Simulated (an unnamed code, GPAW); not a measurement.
# Accuracy in the optics of IrS (model structure), part 2 of 2

Aim: to see which settings the spectrum of IrS (model structure) depends on. The cell was made here by substitution or stacking, whether or not such a phase is known. The cell is first relaxed with the unnamed code.

GPAW 26.7.0; DFT, RPBE, plane-wave PAW (GPAW data sets), scalar-relativistic, RPA, optical limit.

So far. Step 3 (Ground state): There are states at the Fermi level within the smearing, so the occupations stay smeared and the carriers get a Drude term. Step 6 (Tetrahedron sum): The strongest peak goes from 3.55 to 3.57 eV.

## 8. Broadening, 0.02 eV

The broadening is typed; it stands in for lifetimes and for the finite mesh, and it sets peak heights.

df.py

```python
from gpaw.response.df import DielectricFunction

df = DielectricFunction('full.gpw', frequencies={'type': 'nonlinear', 'domega0': 0.03, 'omega2': 8},
                        ecut=50,
                        eta=0.02,
                        nbands=68,
                        truncation='2D',
                        rate=0.05,
                        txt='df.txt')
for direction in ['x']:
    df.get_polarizability(xc='RPA', direction=direction, filename=f'df_{direction}.csv')
```

On the command line:

```
$ OMP_NUM_THREADS=1 python df.py
```

The sum runs over mesh points 0.08 Å⁻¹ apart with no interpolation, so peaks are partly noise of the mesh, and the Drude plasma energy, a sum over the Fermi surface, isn't converged.

The absorbance of the free sheet has structure finer than the step of the table below, so its rows give means over 0.5 eV, whole bins alone (the curve runs from 0.305 to 16.4 eV). Peaks (eV: height): base run 3.55: 11.5, 4.42: 8.99, 6.12: 9.53, 8.03: 6.66, 9.55: 10.6, 10.59: 10.5; broadening, 0.02 eV 3.26: 12.6, 3.55: 13.1, 4.42: 12.0, 6.12: 11.9, 9.55: 12.3, 9.89: 11.8, 10.59: 11.7.

The runs together. Absorbance of the free sheet against photon energy; means over each step:

```
photon energy (eV)  base run (%)  broadening, 0.02 eV (%)
               1.0          2.59                     2.74
               1.5          3.34                     3.47
               2.0          5.05                     5.06
               2.5          7.20                     7.43
               3.0          9.75                     10.2
               3.5          11.2                     12.0
               4.0          8.13                     7.62
               4.5          7.80                     7.91
               5.0          6.48                     6.41
               5.5          5.53                     4.98
               6.0          8.18                     8.62
               6.5          8.18                     8.41
               7.0          6.25                     6.02
               7.5          5.58                     5.32
               8.0          6.08                     6.10
               8.5          6.08                     5.74
               9.0          7.76                     7.79
               9.5          9.84                     10.2
              10.0          9.68                     9.67
              10.5          10.1                     10.5
              11.0          9.30                     9.48
              11.5          7.59                     7.50
              12.0          6.63                     6.62
              12.5          5.48                     5.16
              13.0          6.10                     6.21
              13.5          5.76                     5.70
              14.0          5.63                     5.50
              14.5          5.95                     6.06
              15.0          5.37                     5.27
              15.5          5.45                     5.47
              16.0          5.40                     5.49
```

## 9. Fewer bands

How many empty bands does the window need?

df.py, as its differences from that of step 8:

```diff
@@ -4,4 +4,4 @@
                         ecut=50,
-                        eta=0.02,
-                        nbands=68,
+                        eta=0.1,
+                        nbands=36,
                         truncation='2D',
```

On the command line:

```
$ OMP_NUM_THREADS=1 python df.py
```

This step gave:

| Item | Value |
| --- | --- |
| strongest absorbance peak | 3.575 eV |
| peak absorbance | 11.58 % |

The runs together. Absorbance of the free sheet against photon energy; read off at these points:

```
photon energy (eV)  base run (%)  fewer bands (%)
              0.50          2.99             2.99
              1.00          2.58             2.57
              1.50          3.01             3.00
              2.00          4.93             4.93
              2.50          7.00             7.00
              3.00          9.74             9.75
              3.50          11.4             11.4
              3.59          11.5             11.6
              4.00          7.88             8.17
              4.42          8.98             9.13
              4.50          7.90             8.03
              5.00          6.41             6.46
              5.50          5.46                -
              6.00          8.49                -
              6.12          9.52                -
              6.50          8.11                -
              7.00          6.10                -
              7.50          5.53                -
              8.00          6.66                -
              8.50          6.17                -
              9.00          7.67                -
              9.50          10.3                -
             10.00          9.39                -
             10.50          10.2                -
             10.59          10.5                -
             11.00          9.39                -
             11.50          7.61                -
             12.00          6.64                -
             12.50          5.36                -
             13.00          6.32                -
             13.50          5.66                -
             14.00          5.59                -
             14.50          6.15                -
             15.00          5.37                -
             15.50          5.38                -
             16.00          5.35                -
```

The strongest peak goes from 3.55 to 3.57 eV.

## 10. What came out

| Item | Value |
| --- | --- |
| strongest absorbance peak | 3.55 eV |
| peak absorbance | 11.5 % |

In words: In the base run the highest peak of the absorbance, the carriers’ rise at the lowest energies apart, is 11.5 % of normally incident light, at 3.55 eV (E ∥ x, up to 16 eV). The carriers' damping of 0.05 eV is typed, not computed; it shapes the response at the lowest energies. The run has no spin polarisation; magnetic order or correlation, untested here, could change the spectrum. Spin-orbit coupling is left out although heavy atoms are present. The sum runs over mesh points, so small or evenly spaced maxima can still be ripples of the mesh. The curves end at 16 eV, about where the summed bands run out. GPAW gives the polarisability directly, with the Coulomb interaction cut off across the sheet. In this version of GPAW the matrix elements of the optical limit are incomplete, which can lower ε − 1 by up to a tenth where first-row anions or d states rule, and shift it by more in d metals. GPAW's carrier term has the form −ωp²/(ω + i·rate)², which damps like twice the rate and fails at low energy, so the curves leave the lowest energies out.

[Machine, clock and banner lines and Python warnings are left out of the logs.]

[Logs are printed without paths, hosts, clocks, repeated set-up lines and the standing remarks that a program may print on its own settings, such as how far it seeks lower states.]

[Hosts, paths, dates, database ids (printed as entryN), source tags and the programs' standing remarks are cut or masked in the printed files.]
